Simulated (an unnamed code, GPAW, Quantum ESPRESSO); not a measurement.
# Angle-resolved view of bilayer AB-type graphene, part 8 of 9

Aim: the bands that angle-resolved photoemission would see on bilayer AB-type graphene, and the vacuum level.

What experiments report for this system:
- Work function, as-grown bilayer on CuNi(111): 4.4 eV (UPS, He I; as-grown CVD bilayer on single-crystal CuNi(111); Bilayer on CuNi(111) metal; substrate doping or interface dipole may shift the work function from the free-standing value). “Chemically Induced Transformation of CVD-Grown Bilayer Graphene into Single Layer Diamond”, 2019, arxiv:1901.02131.
- Band energy, gamma1 interlayer hopping, equal to the splitting of the two conduction bands at K; from SWM fit: 0.3 eV (resonant Raman, G' band dispersion with double-resonance fit; exfoliated bilayer flake on 300 nm SiO2/Si; Tight-binding (SWM) parameter fitted to double-resonance Raman dispersion, not a directly observed band splitting; some SWM parameters not determined.). “Probing the Electronic Structure of Bilayer Graphene by Raman Scattering”, 2007, arxiv:0708.1345.
- Core-level shift, C 1s shift of bilayer relative to monolayer: -160 meV (synchrotron scanning photoelectron microscopy; exfoliated bilayer against CVD monolayer, both suspended; Difference of binding energies from different spots; lay 1L value has 0.05 eV uncertainty). “Intrinsic core level photoemission of suspended graphene”, 2018, arxiv:1807.11870.

unnamed code, Quantum ESPRESSO 7.5 and GPAW 26.7.0; DFT, LDA, plane-wave PAW, default files, scalar-relativistic (the session's first sound run).

So far, work function, upper face (eV): step 3 (relaxation, LDA) 4.55; step 4 (layer-resolved bands, DOS and potential, LDA) 4.55; step 6 (Quantum ESPRESSO: planar potential) 4.56; step 9 (the same cell in GPAW, LDA, GPAW) 4.55.

### Step 10. GPAW with atomic orbitals

This step: DFT, LDA, PAW datasets of GPAW, numerical atomic orbitals (LCAO), scalar-relativistic (GPAW 26.7.0).

An atomic-orbital basis pays off in large cells; this run shows what it costs in accuracy.

Contents of run.py:

```python
import json
import numpy as np
from ase import Atoms
from ase.parallel import paropen
from gpaw import GPAW, PW, FermiDirac, Mixer, MixerDif, setup_paths

atoms = Atoms(['C', 'C', 'C', 'C'],
              cell=[[2.445007, -0.0, -0.0], [-1.222503, 2.117438, -0.0], [-0.0, -0.0, 18.400564]],
              scaled_positions=[[0.333333, 0.666667, 0.584531], [0.666667, 0.333333, 0.584485], [0.666667, 0.333333, 0.415515], [0.0, 0.0, 0.415469]],
              pbc=(True, True, True))
params = dict(mode='lcao',
              xc='LDA',
              kpts={'size': (18, 18, 1), 'gamma': True},
              occupations=FermiDirac(0.05),
              nbands=-8,
              maxiter=200,
              txt='gs.txt',
              basis='dzp',
              h=0.2,
              mixer=Mixer(0.05, 8, 80))
atoms.calc = calc = GPAW(**params)
atoms.get_potential_energy()
ef = calc.get_fermi_level()
nk, ns = len(calc.get_ibz_k_points()), calc.get_number_of_spins()
out = dict(free=atoms.get_potential_energy(force_consistent=True), ef=ef, nel=calc.get_number_of_electrons(), cell=atoms.cell[:], frac=atoms.get_scaled_positions(wrap=False),
           eig=[[calc.get_eigenvalues(k, s) for k in range(nk)] for s in range(ns)], forces=atoms.get_forces(apply_constraint=False))
out['v'] = calc.get_electrostatic_potential().mean(axis=(0, 1))
out['site_potential'] = calc.get_atomic_electrostatic_potentials()
dos = calc.dos(shift_fermi_level=False)
e = ef + np.arange(-30, 12, 0.05)
out['e'], out['dos'] = e - ef, dos.raw_dos(e, width=0.15)
kpts = [[0.333333, 0.333333, 0.0], [0.316667, 0.316667, 0.0], [0.3, 0.3, 0.0], [0.283333, 0.283333, 0.0], ..., [0.35, 0.3, 0.0]]  # list cut here
bands = calc.fixed_density(kpts=kpts, symmetry='off', txt='bands.txt')
out['band_e'] = [[bands.get_eigenvalues(k, s) for k in range(len(kpts))] for s in range(ns)]
bands.write('bands.gpw', mode='all')
with paropen('out.json', 'w') as f:
    json.dump(out, f, default=lambda a: a.tolist())
```

The run is started by

```
$ OMP_NUM_THREADS=1 mpirun -n 8 gpaw python run.py > run.log
```

Numbers of over 12 decimals in the logs are rounded to 6 here.

The log of the run:

```text
__  _  _
 | _ |_)|_||  |
 |__||  | ||/\| - 26.7.0

units:  Angstrom and eV
cores:  8
OpenMP: True

Versions:

Paths:

Git-hashes:

OMP_NUM_THREADS: 1

Environment variables:
  GPAW_CPUPY:          False
  GPAW_DEBUG:          False
  GPAW_MPI_BACKEND:    cgpaw
  GPAW_MPI_OPTIONS:    None
  GPAW_NO_C_EXTENSION: False
  GPAW_NO_GPU_MPI:     False
  GPAW_TRACE:          False
  GPAW_USE_GPUS:       False

Input parameters:
  mode=LCAO(),
  basis={'default': 'dzp'},
  h=0.2,
  kpts=MonkhorstPack(size=(18, 18, 1), gamma=True),
  maxiter=200,
  mixer=Pulay(name='pulay', nmaxold=8, beta=0.05, weight=80, sigma=0.015, g_ss=None),
  nbands=-8,
  occupations=Occupations(name='fermi-dirac', width=0.05, fixmagmom=False),
  xc=XC(name='LDA')

        C  C

       C   C

Atoms  # Å, Bohr magnetons
|   | symbol |         x |        y |         z |    initial magnetic moments |
|---|--------|-----------|----------|-----------|-----------------------------|
| 0 |      C | -0.000001 | 1.411626 | 10.755700 | ( 0.0000,  0.0000,  0.0000) |
| 1 |      C |  1.222505 | 0.705812 | 10.754854 | ( 0.0000,  0.0000,  0.0000) |
| 2 |      C |  1.222505 | 0.705812 |  7.645710 | ( 0.0000,  0.0000,  0.0000) |
| 3 |      C |  0.000000 | 0.000000 |  7.644864 | ( 0.0000,  0.0000,  0.0000) |

Unit cell  # Å
| periodic |         x |         y |         z |   lengths |     angles |
|----------|-----------|-----------|-----------|-----------|------------|
|      yes |  2.445007 | -0.000000 | -0.000000 |  2.445007 |  90.000000 |
|      yes | -1.222503 |  2.117438 | -0.000000 |  2.445007 |  90.000000 |
|      yes | -0.000000 | -0.000000 | 18.400564 | 18.400564 | 119.999992 |

Number of symmetries: 1
Symmetry operations  # r_c * U_cc + t_c -> r_c
|   | kind |            matrix            |
|---|------|------------------------------|
| 0 |  E   |  1, 0, 0,  0, 1, 0,  0, 0, 1 |

BZ-sampling:
  Number of BZ points: 324
  Number of IBZ points: 164

  Monkhorst-Pack size: [18, 18, 1]
  Monkhorst-Pack shift: [0.027778, 0.027778, 0.0]

K-points  # in reciprocal-cell coordinates
|     |                                coordinates |     weight |
|-----|--------------------------------------------|------------|
|   0 | ( -0.00000000,  -0.00000000,   0.00000000) | 0.00308642 |
|   1 | ( -0.00000000,   0.05555556,   0.00000000) | 0.00617284 |
|   2 | ( -0.00000000,   0.11111111,   0.00000000) | 0.00617284 |
|   3 | ( -0.00000000,   0.16666667,   0.00000000) | 0.00617284 |
|   4 | ( -0.00000000,   0.22222222,   0.00000000) | 0.00617284 |
|   5 | ( -0.00000000,   0.27777778,   0.00000000) | 0.00617284 |
|   6 | ( -0.00000000,   0.33333333,   0.00000000) | 0.00617284 |
|   7 | ( -0.00000000,   0.38888889,   0.00000000) | 0.00617284 |
|   8 | ( -0.00000000,   0.44444444,   0.00000000) | 0.00617284 |
|   9 | ( -0.00000000,   0.50000000,   0.00000000) | 0.00308642 |
| ... |                                            |            |
| 163 | (  0.50000000,   0.50000000,   0.00000000) | 0.00308642 |

basis functions: 52
Spin-components: 1 (collinear spins)
Bands:           16
Projectors:      20
Spin-degeneracy: 2
Datatype:        <class 'complex'>

  Storage: CPU
  Wave functions: 2_183_168 bytes (272_896 per core)

Parallelization:
  kpt:    8
  domain: 1
  band:   1

Density:
  Valence electrons: 16.0
  Components: 1
  Grid points: [12 12 92]
  Charge: 0.0  # |e|

Potential:
  Grid points: [12 12 92]

species:
  C:
    name:    Carbon
    Z:       6.0
    valence: 4
    core:    2
    charge:  0.0  # [|e|]
    file:    C.LDA.gz
    compensation charges:
      type: gauss
      rc: 0.20  # [Å]
      lmax: 2
    cutoffs:
      filter: 1.14  # [Å]
      core: 1.14  # [Å]
    projectors
    | kind |    occ | energy [eV] | rcut [Å] |
    |------|--------|-------------|----------|
    |   2s |  2.000 |     -13.639 |    0.635 |
    |   2p |  2.000 |      -5.414 |    0.635 |
    |    s |        |      13.573 |    0.635 |
    |    p |        |      21.797 |    0.635 |
    |    d |        |       0.000 |    0.635 |

    LCAO basis set for C:
      Name: dzp
      File: C.dzp.basis.gz
      Number of radial functions: 5
      Number of spherical harmonics: 13
        l=0, rc=5.5469 Bohr: 2s-sz confined orbital
        l=1, rc=6.6719 Bohr: 2p-sz confined orbital
        l=0, rc=3.0312 Bohr: 2s-dz split-valence wave
        l=1, rc=3.7500 Bohr: 2p-dz split-valence wave
        l=2, rc=6.6719 Bohr: d-type Gaussian polarization
      Number of RI-basis functions 0

Reference energy: -4075.210151  # eV

eigensolver:
  <gpaw.new.lcao.eigensolver.LCAOEigensolver object at 0x46a09c316f60>
density mixing:
  Pulay-Mixer
  Linear mixing parameters: 0.05
  Old densities: 8
  Fourier metric: weight=80, sigma=0.015

occupation numbers:
  Fermi-Dirac:
    width: 0.0500  # eV

FastPoissonSolver using
    Stencil: 8*3+1=25 point O(h^6) finite-difference Laplacian
    FFT axes: [np.int64(0), np.int64(1), np.int64(2)]
    FST axes: []

xc functional:
  name: None
interpolation: tri-quintic # 5. degree polynomial

        C  C

       C   C

Atoms  # Å, Bohr magnetons
|   | symbol |         x |        y |         z |    initial magnetic moments |
|---|--------|-----------|----------|-----------|-----------------------------|
| 0 |      C | -0.000001 | 1.411626 | 10.755700 | ( 0.0000,  0.0000,  0.0000) |
| 1 |      C |  1.222505 | 0.705812 | 10.754854 | ( 0.0000,  0.0000,  0.0000) |
| 2 |      C |  1.222505 | 0.705812 |  7.645710 | ( 0.0000,  0.0000,  0.0000) |
| 3 |      C |  0.000000 | 0.000000 |  7.644864 | ( 0.0000,  0.0000,  0.0000) |

Unit cell  # Å
| periodic |         x |         y |         z |   lengths |     angles |
|----------|-----------|-----------|-----------|-----------|------------|
|      yes |  2.445007 | -0.000000 | -0.000000 |  2.445007 |  90.000000 |
|      yes | -1.222503 |  2.117438 | -0.000000 |  2.445007 |  90.000000 |
|      yes | -0.000000 | -0.000000 | 18.400564 | 18.400564 | 119.999992 |

Number of symmetries: 1
Symmetry operations  # r_c * U_cc + t_c -> r_c
|   | kind |            matrix            |
|---|------|------------------------------|
| 0 |  E   |  1, 0, 0,  0, 1, 0,  0, 0, 1 |

BZ-sampling:
  Number of BZ points: 324
  Number of IBZ points: 164

  Monkhorst-Pack size: [18, 18, 1]
  Monkhorst-Pack shift: [0.027778, 0.027778, 0.0]

K-points  # in reciprocal-cell coordinates
|     |                                coordinates |     weight |
|-----|--------------------------------------------|------------|
|   0 | ( -0.00000000,  -0.00000000,   0.00000000) | 0.00308642 |
|   1 | ( -0.00000000,   0.05555556,   0.00000000) | 0.00617284 |
|   2 | ( -0.00000000,   0.11111111,   0.00000000) | 0.00617284 |
|   3 | ( -0.00000000,   0.16666667,   0.00000000) | 0.00617284 |
|   4 | ( -0.00000000,   0.22222222,   0.00000000) | 0.00617284 |
|   5 | ( -0.00000000,   0.27777778,   0.00000000) | 0.00617284 |
|   6 | ( -0.00000000,   0.33333333,   0.00000000) | 0.00617284 |
|   7 | ( -0.00000000,   0.38888889,   0.00000000) | 0.00617284 |
|   8 | ( -0.00000000,   0.44444444,   0.00000000) | 0.00617284 |
|   9 | ( -0.00000000,   0.50000000,   0.00000000) | 0.00308642 |
| ... |                                            |            |
| 163 | (  0.50000000,   0.50000000,   0.00000000) | 0.00308642 |

basis functions: 52
Spin-components: 1 (collinear spins)
Bands:           16
Projectors:      20
Spin-degeneracy: 2
Datatype:        <class 'complex'>

  Storage: CPU
  Wave functions: 2_183_168 bytes (272_896 per core)

Parallelization:
  kpt:    8
  domain: 1
  band:   1

Density:
  Valence electrons: 16.0
  Components: 1
  Grid points: [12 12 92]
  Charge: 0.0  # |e|

Potential:
  Grid points: [12 12 92]

species:
  C:
    name:    Carbon
    Z:       6.0
    valence: 4
    core:    2
    charge:  0.0  # [|e|]
    file:    C.LDA.gz
    compensation charges:
      type: gauss
      rc: 0.20  # [Å]
      lmax: 2
    cutoffs:
      filter: 1.14  # [Å]
      core: 1.14  # [Å]
    projectors
    | kind |    occ | energy [eV] | rcut [Å] |
    |------|--------|-------------|----------|
    |   2s |  2.000 |     -13.639 |    0.635 |
    |   2p |  2.000 |      -5.414 |    0.635 |
    |    s |        |      13.573 |    0.635 |
    |    p |        |      21.797 |    0.635 |
    |    d |        |       0.000 |    0.635 |

    LCAO basis set for C:
      Name: dzp
      File: C.dzp.basis.gz
      Number of radial functions: 5
      Number of spherical harmonics: 13
        l=0, rc=5.5469 Bohr: 2s-sz confined orbital
        l=1, rc=6.6719 Bohr: 2p-sz confined orbital
        l=0, rc=3.0312 Bohr: 2s-dz split-valence wave
        l=1, rc=3.7500 Bohr: 2p-dz split-valence wave
        l=2, rc=6.6719 Bohr: d-type Gaussian polarization
      Number of RI-basis functions 0

Reference energy: -4075.210151  # eV

eigensolver:
  <gpaw.new.lcao.eigensolver.LCAOEigensolver object at 0x46a09c3dd5b0>
density mixing:
  Pulay-Mixer
  Linear mixing parameters: 0.05
  Old densities: 8
  Fourier metric: weight=80, sigma=0.015

occupation numbers:
  Fermi-Dirac:
    width: 0.0500  # eV

FastPoissonSolver using
    Stencil: 8*3+1=25 point O(h^6) finite-difference Laplacian
    FFT axes: [np.int64(0), np.int64(1), np.int64(2)]
    FST axes: []

xc functional:
  name: None
interpolation: tri-quintic # 5. degree polynomial

convergence criteria:
- Maximum [total energy] change in last 3 cyles: 0.0005 eV / valence electron
- Maximum integral of absolute [dens]ity change: 0.0001 electrons / valence electron
- Maximum integral of absolute [eigenst]ate change: 4e-08 eV^2 / valence electron
maximum number of iterations: 200

SCF iterations
|iter     |      energy | eigst |  dens |
|---------|-------------|-------|-------|
|iter:   1|  -40.055580 |      c|       |
|iter:   2|  -39.949605 |      c| -0.90 |
|iter:   3|  -39.310377 |      c| -0.93 |
|iter:   4|  -39.308210 |      c| -1.65 |
|iter:   5|  -39.313234c|      c| -1.74 |
|iter:   6|  -39.312410c|      c| -2.32 |
|iter:   7|  -39.312409c|      c| -3.44 |
|iter:   8|  -39.312406c|      c| -3.45 |
|iter:   9|  -39.312404c|      c| -3.89 |
|iter:  10|  -39.312404c|      c| -4.80c|

Converged in 10 steps
Energy contributions relative to reference atoms: (reference = -4075.210151)

Energy contributions:
  Kinetic:          31.968383
  Coulomb:         -32.001327
  Zero:              0.512396
  External:          0.000000
  Xc:              -39.791428
  Entropy:          -0.000857
  Spinorbit:         0.000000
  ----------------------------
  Free energy:     -39.312832
  Extrapolated:    -39.312404

dipole moment: (-1.461913, -4.747720, -0.000000)  # |e|*Ang

Fermi level: -0.615
Eigenvalues  # (at kpt = [-0.000, -0.000, 0.000])
| band index |      eig [eV] | occ [0-2] |
|------------|---------------|-----------|
|          0 |       -20.311 |     2.000 |
|          1 |       -20.048 |     2.000 |
|          2 |        -9.042 |     2.000 |
|          3 |        -7.614 |     2.000 |
|          4 |        -3.748 |     2.000 |
|          5 |        -3.747 |     2.000 |
|          6 |        -3.740 |     2.000 |
|          7 |        -3.739 |     2.000 |
|          8 |         7.866 |     0.000 |
|          9 |         7.867 |     0.000 |
|         10 |         7.916 |     0.000 |
|         11 |         7.918 |     0.000 |
|         12 |         9.701 |     0.000 |
|         13 |        10.919 |     0.000 |
|         14 |        10.956 |     0.000 |
|         15 |        11.140 |     0.000 |

No gap
No difference between direct/indirect transitions

Forces  # eV/Ang
|        x |        y |        z |
|----------|----------|----------|
|  0.00738 | -0.00427 |  0.05683 |  # C    0
| -0.00740 |  0.00427 |  0.05087 |  # C    1
|  0.00718 | -0.00415 | -0.05087 |  # C    2
| -0.00716 |  0.00414 | -0.05683 |  # C    3

```

This step gave:

* free energy: -39.31 eV
* Fermi energy: -0.6147 eV
* work function, upper face: 4.428 eV
* work function, lower face: 4.428 eV

A(k,E), total over k along the path and E. Zero: Fermi level.

Ten even steps from '_' (0.00 eV⁻¹) to '@' (4.88 eV⁻¹), each cell a mean:
```
______....________________________________..________________
______::__________________________________::________________
____....__________________________________..::..____________
____::______________________________________::------::______
__::..________________________________________::::::--==..__
..::__________________________________________________..==..
--..____________________________________________________..==
==..____________________________________________________..==
::::____________________________________________________::::
__::..______________________________________________..--::__
__..::__________________________________________..::--::____
____....____________________________________::------::______
____......____________..--::______________....::::..________
______....__________--@@@@@@==..________......______________
______......______--##..__..**++..______....________________
________....____::++::______::--==..__::....________________
__________..::..====__________--..==--....__________________
__________....++--..____________----++==..__________________
____________----++______________==::..++==::________________
____________==++..::..______..::::--::__..==++++--__________
__________::::==..__..::::::::____==__________..--::________
__________--::..::..____________::::::____________--..______
```
Columns: k along the path (Å⁻¹) from 0 to 4.05; rows upwards: E (eV) from -7.7 to 3.7.

Peaks of A(k,E) at the labelled points: for each region the eleven nearest the zero at most, each over 6 % of that point's highest, and the highest may be left out; weight and spread sum the levels within three half widths or 0.3 eV, so near peaks share levels. Peaks of the spectral function:

```
point  weight on  E (eV)  A (1/eV)  weight near the peak  rms spread of levels (eV)
    K      total   -0.48     2.519                     1                          0
    K      total       0     4.577                     2                          0
    K      total    0.52     2.478                     1                          0
    K        top   -0.48     0.949                 0.373                          0
    K        top       0     1.799                 0.786                          0
    K        top    0.52      1.03                  0.42                          0
    K     middle    -0.5     0.621                 0.254                          0
    K     middle       0     0.979                 0.429                          0
    K     middle    0.52     0.418                  0.16                          0
    Γ      total      -7     2.135                     1                          0
    Γ      total   -3.12     8.457                     4                      0.004
    Γ        top      -7     0.868                 0.406                          0
    Γ        top   -3.12     4.087                 1.933                      0.004
    Γ     middle      -7     0.399                 0.188                          0
    Γ     middle   -3.12     0.283                 0.134                      0.004
    M      total   -6.48     4.137                     2                      0.025
    M      total    -2.7     2.289                     1                          0
    M      total   -2.18     2.281                     1                          0
    M      total    1.56     2.331                     1                          0
    M      total    2.02     2.324                     1                          0
    M        top   -6.48     1.984                 0.959                      0.025
    M        top    -2.7     0.864                 0.376                          0
    M        top   -2.18     0.902                 0.397                          0
    M        top    1.56     0.895                 0.382                          0
    M        top    2.02     0.939                 0.406                          0
    M     middle   -6.48     0.169                 0.081                      0.025
    M     middle    -2.7     0.561                 0.249                          0
    M     middle   -2.18     0.476                 0.206                          0
    M     middle    1.56     0.541                 0.237                          0
    M     middle       2     0.445                 0.424                       0.23
```

(Part 8 of 9 ends here.)

[Logs are printed without paths, hosts, clocks, repeated set-up lines and the standing remarks that a program may print on its own settings, such as how far it seeks lower states.]

[Hosts, paths, dates, database ids (printed as entryN), source tags and the programs' standing remarks are cut or masked in the printed files.]

[Maps of the electrostatic potential energy from the unnamed code leave out the sawtooth potential of an applied field or a dipole correction, so their vacuum need not be flat; work functions include it.]
